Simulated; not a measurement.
# BaSnF6 (R-3): Zr_Sn, q = +1, part 2 of 3

Aim: the structure, spin and electronic states of Zr_Sn in BaSnF6 (R-3) with charge +1. The model is a cell of 64 host atoms with 1 Sn taken out and 1 Zr put in.

Plane-wave PAW DFT, PBEsol; relaxation and single points of a defect supercell at fixed charge in a uniform background.

So far: Set-up; Relaxation, PBEsol.

**2. Relaxation, PBEsol (continued)**

Level of this step: plane-wave PAW DFT, PBEsol; relaxation of all atoms of a defect supercell at fixed charge in a uniform background.

Relaxation path:

```
step  energy less that of the first step (eV)  largest force component (eV/Å)
   1                                   0.0000                          2.0374
   2                                  -0.6047                          0.6080
   3                                  -0.9055                          0.1138
   4                                  -0.9117                          0.0147
   5                                  -0.9117                          0.0146
```

The atoms that moved most (Å, from the sites as typed, ahead of the random displacement, the mean shift of all atoms taken out):

```
atom      dx      dy      dz  length
 F60   0.064  -0.049  -0.018   0.082
 F59  -0.071  -0.036  -0.019   0.082
 F61  -0.006  -0.080   0.013   0.082
 F64   0.008   0.076  -0.019   0.079
 F62  -0.064   0.041   0.015   0.078
 F63   0.070   0.030   0.014   0.077
 F31   0.068   0.012   0.003   0.069
 F12   0.041  -0.055  -0.004   0.069
```

The largest force component ends at 0.0146 eV/Å, within the tolerance of 0.02 eV/Å. The energy fell by 0.91 eV, counted from the randomly displaced start.

Neighbours of Zr58 at the end:

```
atom  distance (Å)
 F62         2.007
 F64         2.008
 F61         2.008
 F60         2.008
 F59         2.008
 F63         2.008
Ba57         3.696
 Ba1         3.697
 F29         3.700
 F52         3.702
 F47         3.705
 F43         3.706
 F54         3.708
 F32         3.711
```

**3. Single point on the relaxed structure**

This run also reports how far each state near the gap is spread, and the spin density at the nuclei.

Contents of qp1_M1.point/input.yaml:

```yaml
crystal:
  checkpoint: "../qp1_M1.relax.run"
  host: checkpoint
total_charge: 1
basis:
  ecutwfc: 420
  xc_grid: 2
hamiltonian:
  xc: pbesol
kpoints:
  mp_grid: { grid: [1, 1, 1] }
magnetization:
  spin_polarized: true
  initial_magnetization: 1
  spin_locking: { lock_magnetization: hard }
scf:
  occupations: { method: fixed }
  max_iter: 60
output:
  forces: true
  eigenvalues: true
  charged_corrections:
    epsilon: [2.44, 2.44, 2.55]
    static_epsilon: [10.54, 10.54, 10.08]
    defect_position: [0.75, 0.75, 0.75]
  eigenstates: { localisation: true }
  populations: true
  efg: {}
  band_densities: [{ bands: [v1, v1] }, { bands: [c1, c1] }]
  write_density: true
  write_potential: true
  volumetric_format: npy
  elf: true
checkpoint:
  read: "../qp1_M1.relax.run"
  write: "../qp1_M1.point.run"
  compress: false
  write_wavefunctions: false
  write_every: 100000
```

Run with:

```sh
$ dft run input.yaml --threads 4 --pin off --max-ram 6594MiB --backend cpu --events-out ev --progress --plain --runs-dir out
```

Numbers of over 12 decimals in the logs are rounded to 6 here.

The program printed:

```text
[...]
crystal.checkpoint: the structure is that of <dir>, a `relax` run, at its step 5: its result, under pbesol at a charge of 1 e; 64 atoms read, 0 with a starting moment; crystal.structure_sha256 for this input is
Zr, Sn, Ba: output.efg is read without spin–orbit coupling, which moves field gradients at and beside such atoms by some per cent and up to a factor of two; PAW files take it under magnetization.noncollinear and magnetization.spin_orbit
[...]
Crystal: 64 atoms, lattice volume = 935.830 Å³
Basis set: ecut = 420 eV, 18341 PW (Γ), exchange–correlation on 144×144×144 points (8 copies of the dense FFT grid, shifted against one another)
Bands: 327, of which v1, the nominal top of the filled ones, is band 263 counted from 1 (262 counted from 0)
Symmetry: 1 space group operations
[...]
k-points: 1
[...]
Starting moments: Σ|m| = 1 μB on 64 of 64 sites; this step starts from the density that it was given
[...]
SCF iter   1: F=—  HF=-131171.931119 eV  |F-HF|=—  |Δ(HF+E_count)|=         —  Δρ=6.07e-7 (↑5.87e-7 ↓6.07e-7)  dr2=1.08e-8  dr2_m=2.81e-10  M=1.000 μB ∫|m|=1.108 μB  β_m=0.30  ethr=6.53e-12  ⟨swp⟩=3.0  Hψ=1608  notcnv=0
[...]
SCF iter   2: F=-131171.931119 eV  HF=-131171.931119 eV  |F-HF|=9.49e-9  |Δ(HF+E_count)|=   5.91e-9  Δρ=4.48e-7 (↑4.48e-7 ↓4.40e-7)  dr2=6.80e-9  dr2_m=1.24e-10  M=1.000 μB ∫|m|=1.108 μB  ethr=2.05e-12  ⟨swp⟩=6.0  Hψ=3067  notcnv=0
SCF 1 converged in 2 iterations: F = -131171.931119 eV  dr2 = 6.80e-9
[...]
SCF converged after 2 iterations
Magnetization: 1.0000 μB (263.0000 up, 262.0000 down)
Absolute magnetization: 1.1091 μB (∫|ρ↑−ρ↓|, with the PAW one-centre terms)
[...]
Per-site moments (μB) at R_I (Å): [(-0.000311543, 1.138949), (-0.000406457, 0.816630), (0.017353, 0.816630), [... 61 left out ...]
Free energy (F): -131171.931119 eV
[...]
Internal energy: -131171.931119 eV  (E = F + TS)
E sigma→0 (E₀):  -131171.931119 eV
Fermi energy:    3.296253 (↑ 3.296253, ↓ 3.203349) eV
[...]
--- Forces (eV/Å), atoms counted from 1 ---
  atom   1  Ba     0.00008965    -0.00240478    -0.00308146
  atom   2  Sn     0.00244996     0.00531038     0.00052119
  [... 26 atoms left out ...]
  atom  29  F     -0.00189953     0.00086205    -0.00407852
  [... 27 atoms left out ...]
  atom  57  Ba    -0.00240120    -0.00107239     0.00386347
  atom  58  Zr     0.00075064    -0.00156536     0.00319946
  atom  59  F     -0.00030068     0.00211403     0.00234296
  atom  60  F      0.00494571     0.00856585    -0.00078249
  atom  61  F      0.00116386     0.00526325     0.00283166
  atom  62  F      0.00032799    -0.00005617     0.00155159
  atom  63  F     -0.00108708     0.00077498     0.00048609
  atom  64  F     -0.00243438     0.00077596     0.00185370
  max |Σ_I F_I| component: 5.91e-5 eV/Å
--- PAW observables at the nuclei: V_zz in 10²¹ V/m², potentials from the cell's mean, atoms counted from 1 ---
  atom   1  Ba V_zz =    +7.138066   η = 0.0112   by run symmetry: allowed
            electrostatic potential = -9622.180967 V   contact ρ = 2062624.814265 e/Å³   contact ρ_s (e/Å³): all electrons +0.008060, valence +0.008313
  [... 54 lines on atoms farther from the defect left out ...]
  atom  29  F  V_zz =   +10.713735   η = 0.1704   by run symmetry: allowed
[...]
atom  57  Ba V_zz =    +7.104164   η = 0.0109   by run symmetry: allowed
[...]
atom  58  Zr V_zz =    -6.735998   η = 0.0044   by run symmetry: allowed
[...]
atom  59  F  V_zz =    +1.736257   η = 0.8584   by run symmetry: allowed
[...]
atom  60  F  V_zz =    +1.726702   η = 0.8632   by run symmetry: allowed
[...]
atom  61  F  V_zz =    +1.748023   η = 0.8711   by run symmetry: allowed
[...]
atom  62  F  V_zz =    +1.748215   η = 0.8845   by run symmetry: allowed
[...]
atom  63  F  V_zz =    +1.750032   η = 0.8778   by run symmetry: allowed
[...]
atom  64  F  V_zz =    +1.732059   η = 0.8650   by run symmetry: allowed
[...]
F Makov-Payne    = n/a  (the rows are of the electrons' constant alone; dft place-levels tells what screens the charge)
[...]
--- Band table (eV) ---
[...]
--- Löwdin populations: 64 sites ---
  site symbol       q [e]    m [muB]
     0     Ba      8.1758    -0.0004
     1     Sn     12.0396    -0.0026
  [... 26 atoms left out ...]
    28      F      7.5520     0.0226
  [... 27 atoms left out ...]
    56     Ba      8.1758    -0.0004
    57     Zr     10.3330    -0.0067
    58      F      7.5036     0.0234
    59      F      7.5036     0.0235
    60      F      7.5038     0.0229
    61      F      7.5038     0.0225
    62      F      7.5042     0.0226
    63      F      7.5035     0.0233
  spilling = 0.005246 (of n_electrons = 525.000000)
--- Band densities, each state counted as filled ---
  window                                       electrons  max residual (eV)  cut levels
  bands: [v1, v1]                    1.000000 + 1.000000             5.0e-6           0
  bands: [c1, c1]                    1.000000 + 1.000000             9.8e-6           0
```

Wall time 9.4 s (4 threads of AMD EPYC 9R45, shared host); peak memory 2 GiB.

From eigenstates.tsv, first k-point; energies on the run's zero. The participation number counts the atoms that a state is spread over, of 64; bands count from 0.

```
spin  band  energy (eV)  occupation  participation  largest share on  share
down   256        3.089        1.00           26.6                F3   0.07
down   257        3.115        1.00           29.0               F36   0.05
down   258        3.179        1.00           47.4               F44   0.03
down   259        3.202        1.00           28.2               F36   0.06
down   260        3.202        1.00           27.2               F11   0.05
down   261        3.203        1.00           26.1                F3   0.06
down   262        3.368        0.00           48.2               F30   0.02
down   263        8.690        0.00           47.3              Sn42   0.04
down   264        9.666        0.00           23.0              Sn50   0.13
down   265        9.667        0.00           23.5              Sn26   0.12
down   266        9.676        0.00            9.6               Sn2   0.25
  up   257        3.056        1.00           29.5               F21   0.05
  up   258        3.110        1.00           48.1               F44   0.03
  up   259        3.136        1.00           28.2               F40   0.06
  up   260        3.136        1.00           28.0               F12   0.06
  up   261        3.141        1.00           26.3                F4   0.06
  up   262        3.296        1.00           48.4               F21   0.02
  up   263        8.681        0.00           47.3              Sn42   0.04
  up   264        9.655        0.00           22.9              Sn50   0.13
  up   265        9.655        0.00           23.3              Sn26   0.12
  up   266        9.666        0.00            9.6               Sn2   0.25
  up   267        9.719        0.00           21.8              Sn10   0.10
```

Under PBEsol at the zone centre alone, the highest filled state is spin up, spread over 48 of 64 atoms, and the lowest empty one, 0.07 eV above it, is spin down, spread over 48 of 64 atoms.

Löwdin populations of the atoms near the centre, and their excess over far atoms of the same element, which can also hold differences between inequivalent host sites (the log counts sites from 0):

```
atom  distance from the centre (Å)  electrons  excess
Zr58                          0.00     10.333       -
 F62                          2.01      7.504  -0.050
 F64                          2.01      7.504  -0.050
 F63                          2.01      7.504  -0.050
 F61                          2.01      7.504  -0.050
 F60                          2.01      7.504  -0.050
 F59                          2.01      7.504  -0.050
Ba57                          3.70      8.176       -
```

The atoms' spheres hold 0.97 of the 1 μB, none over 0.03 μB.

Contact couplings A = (2/3) μ0 ge μB gN μN ρs / (2S h), for each element's most abundant magnetic isotope:

```
atom  isotope  distance from the centre (Å)  contact spin density (e/Å³)  A (MHz)
Sn26    119Sn                          4.93                       -0.114     28.3
Sn50    119Sn                          4.93                       -0.114     28.3
Sn42    119Sn                          4.93                       -0.113     28.2
Sn18    119Sn                          6.51                       -0.112     27.9
Sn34    119Sn                          6.51                       -0.112     27.8
Sn10    119Sn                          6.51                       -0.112     27.8
 Sn2    119Sn                          7.36                      -0.0896     22.2
 F60      19F                          2.01                      0.00440      2.7
 F59      19F                          2.01                      0.00440      2.7
 F64      19F                          2.01                      0.00437      2.7
```

Spin density in the ac plane at fractional y = 0.750, through the centre, with atoms of Sn and F and Zr within 0.45 Å of it.

Values in units of 1e-2 e/Å³, 13 rows by 16 columns, each cell a mean:
```
 0.0  0.0  0.0  0.0  0.0  0.0  0.4  0.0  0.0  0.0  0.0  0.0  0.0  0.1  0.4  0.0
 0.1  0.0  0.0  0.0  0.0  0.1  1.0  0.9  0.1  0.0  0.0  0.0  0.0  0.1  0.8  1.0
 0.0  0.0  0.0  0.0  0.0  0.0  0.2  0.3  0.0  0.0  0.0 -0.1 -0.1  0.0  0.1  0.2
 0.1  0.1  0.0  0.0  0.0  0.0  0.0  0.0  0.1  0.1  0.0 -0.1 -0.1 -0.1  0.0  0.0
 0.5  1.1  0.2  0.0  0.0  0.0  0.0  0.0  0.6  1.1  0.2  0.0  0.0  0.0  0.0  0.0
 0.0  0.5  0.3  0.0  0.0  0.0  0.0  0.0  0.1  0.5  0.3  0.0  0.0  0.0  0.0  0.0
 0.0  0.0  0.0  0.0  0.0  0.0  0.0  0.0  0.0  0.0  0.0  0.0  0.0  0.0  0.0  0.0
 0.0  0.0  0.0  0.0  0.0  0.1  0.9  0.2  0.0  0.0  0.0  0.0  0.0  0.1  0.9  0.3
 0.0  0.0  0.0  0.0  0.0  0.0  0.5  0.8  0.0  0.0  0.0  0.0  0.0  0.0  0.6  0.9
 0.0  0.0  0.0  0.0  0.0  0.0  0.0  0.0  0.0  0.0  0.0  0.0  0.0  0.0  0.0  0.0
 0.3  0.6  0.0  0.0  0.0  0.0  0.0  0.0  0.3  0.7  0.0  0.0  0.0  0.0  0.0  0.0
 0.3  1.0  0.4  0.0  0.0  0.0  0.0  0.0  0.3  1.0  0.4  0.0  0.0  0.0  0.0  0.0
 0.0  0.1  0.1  0.0  0.0  0.0  0.0  0.0  0.0  0.1  0.1  0.0  0.0  0.0  0.0  0.0
```
Columns run along a (9.9 Å), rows up along c (9.9 Å). Atoms in or near the plane, at fractional coordinates: Sn at (0.25, 0.25), F at (0.41, 0.37), F at (0.09, 0.13), Sn at (0.25, 0.75), F at (0.41, 0.88), F at (0.09, 0.62), Sn at (0.75, 0.25), F at (0.91, 0.38), F at (0.59, 0.12), Zr at (0.75, 0.75), F at (0.91, 0.88), F at (0.59, 0.62).

Electrostatic potential energy in the ac plane at fractional y = 0.750, through the centre, with atoms of Sn and F and Zr within 0.45 Å of it. With pseudopotentials it is smooth inside the atoms' cores, unlike the true potential.

Values in eV, 13 rows by 16 columns, each cell a mean:
```
 12  12  12  11  11  11   4   5  12  12  12  11  11  11   3   5
 12  12   9   4   0   1 -25 -13  12  11   9   3   0   2 -24 -12
 12  10   0  -3   3  -7   1   9  12   9  -2 -25 -30 -14   2  10
 12   8  -5   3   7  -6   7  12  12   8  -7 -31 -31 -14   7  11
  3 -23  -6  -3  -3   5  11  12   3 -22  -5  -6  -6   5  10  12
  6  -8   7  10  10  11  12  12   5  -9   7  10  10  11  12  12
 12  12  12  12  12  12  12  12  12  12  12  12  12  12  12  11
 12  12  11   9   8   8 -13  -7  12  12  11   9   8   7 -15  -8
 12  11   5  -4  -5  -4 -14  -1  12  11   5  -4  -5  -4 -14  -1
 12   9  -4   5  11  -7   6  11  12   9  -4   5  11  -7   6  11
 10  -4  -5  -5  -4  -2   9  12  10  -5  -5  -5  -4  -2   9  12
  1 -25  -2   6   6  10  12  12   0 -26  -2   6   6  10  12  12
 11   9  12  12  12  12  12  12  11   9  12  12  12  12  12  12
```
Columns run along a (9.9 Å; values clipped at the 3rd and 97th percentile), rows up along c (9.9 Å). Atoms in or near the plane, at fractional coordinates: Sn at (0.25, 0.25), F at (0.41, 0.37), F at (0.09, 0.13), Sn at (0.25, 0.75), F at (0.41, 0.88), F at (0.09, 0.62), Sn at (0.75, 0.25), F at (0.91, 0.38), F at (0.59, 0.12), Zr at (0.75, 0.75), F at (0.91, 0.88), F at (0.59, 0.62).

Valence density in the ac plane at fractional y = 0.750, through the centre, with atoms of Sn and F and Zr within 0.45 Å of it. It is the smooth field of the valence electrons, not physical close to the nuclei.

Ten steps, logarithmic in the rise over the least value, from '0' (0 e/Å³) to '9' (13 e/Å³), each cell a mean:
```
0000000000122100000000001222
2000000001466410000000014664
2000011113688520000111136885
1000123433576410001234435764
0000147764343100002467643331
0001369985210000013677752100
0122368974100001223677641000
1455445642100013554455420000
3687422221000036874222210000
3676411110000136764100100001
2343100000000024432000000000
0111000000000001110000000000
0000000000122100000000001221
1000000001456410000000014664
2000011113688520000111136885
1000123433576410001234335764
0000147764343100001477643431
0001369985210000013699852100
0122368974100001223689741000
1455445642100014554456421000
3687422221000036874222210000
3676411110000136764111100000
2343100000000023431000000000
0110000000000001110000000000
```
Columns run along a (9.9 Å), rows up along c (9.9 Å). Atoms in or near the plane, at fractional coordinates: Sn at (0.25, 0.25), F at (0.41, 0.37), F at (0.09, 0.13), Sn at (0.25, 0.75), F at (0.41, 0.88), F at (0.09, 0.62), Sn at (0.75, 0.25), F at (0.91, 0.38), F at (0.59, 0.12), Zr at (0.75, 0.75), F at (0.91, 0.88), F at (0.59, 0.62).

(Part 2 of 3 ends here.)

[Logs are printed without paths, hosts, clocks, repeated set-up lines and the standing remarks that a program may print on its own settings, such as how far it seeks lower states.]

[Hosts, paths, dates, database ids (printed as entryN), source tags and the programs' standing remarks are cut or masked in the printed files.]

[A defect's name tells the site on which it was built; relaxed atoms can leave that site.]

[For some hosts the program warned that the k-mesh of the response run may be too coarse for force constants and the static dielectric constant; such warnings are not shown here.]
